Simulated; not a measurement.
System: CdS (Greenockite), space group P6_3mc.

```
Cd S
1.0
     4.16463    0.00000    0.00000
    -2.08232    3.60668    0.00000
     0.00000    0.00000    6.76784
Cd S
2 2
Direct
  0.33333 0.66667 0.99904
  0.66667 0.33333 0.49904
  0.33333 0.66667 0.37596
  0.66667 0.33333 0.87596
```

Computed with an electronic-structure code: DFT r2SCAN, scalar-relativistic, plane waves, PAW; PAW set soft_1. Run with cutoff 500 eV, 9×9×4 k-mesh, fixed occupations, search for lower states off, third order supercell 3×3×2, pair cutoff 4.367 Å, distances inside cutoff 2, atoms in the supercell 72, q-mesh of the transport sums 13×13×7, isotopes natural, dipole term asked on, 3×3×2 supercell, PAW set soft 1. The conductivities include the coherence part between close branches; the shares for grains, isotopes, branches and paths are of the relaxation-time populations alone. Cubic couplings among atoms farther apart than the pair cutoff are dropped, and neither the cutoff nor the q-mesh was shown to be converged here.

The database entry behind the starting cell differs from later determinations by our own check (about 0.35 % long), so it need not match the best structure at ambient conditions.

What does the calculation give for the Born charge (rows field, columns displacement)?

Neutrality makes the Born charges add up to zero. The most electronegative element, S, alone carries negative charge. Symmetry leaves 2 kinds of site among the 4 atoms, and equivalent atoms share their principal values. Mean Born charge (rows field, columns displacement): Cd1 2.17, S3 -2.17 e.

Born charge (rows field, columns displacement) (e), principal values of the symmetric part by kind of site:

```csv
atom,atoms with these values,low,middle,high,mean
Cd1,2,2.15,2.15,2.23,2.17
S3,2,-2.23,-2.15,-2.15,-2.17
```

In full for S3:

```
-2.15  0.00  0.00
 0.00 -2.15  0.00
 0.00  0.00 -2.23
```

Measured cost of this study's runs, whether or not they are used above (r2SCAN, CdS, cutoff 500 eV), all on 1 × NVIDIA GB200 (shared by up to 2 runs) with 18 threads of Arm Neoverse V2, shared host:

| run | atoms | k-mesh | supercell | third-order supercell | dense mesh | runs | wall time |
| --- | --- | --- | --- | --- | --- | --- | --- |
| SCF | 4 | 6×6×4 | – | – | – | 1 | 1 s |
| cell relaxation | 4 | 9×9×4 | – | – | – | 2 | 3.1 to 5 s each |
| finite-displacement phonons and thermal conductivity | 4 in the unit cell | 9×9×4 | 3×3×2 | 3×3×2 | 13×13×7 | 1 | 23 min |

[Logs are printed without paths, hosts, clocks, repeated set-up lines and the standing remarks that a program may print on its own settings, such as how far it seeks lower states.]

[Hosts, paths, dates, database ids (printed as entryN), source tags and the programs' standing remarks are cut or masked in the printed files.]

[A step with changed settings may run another functional than the one named; its input shows which.]
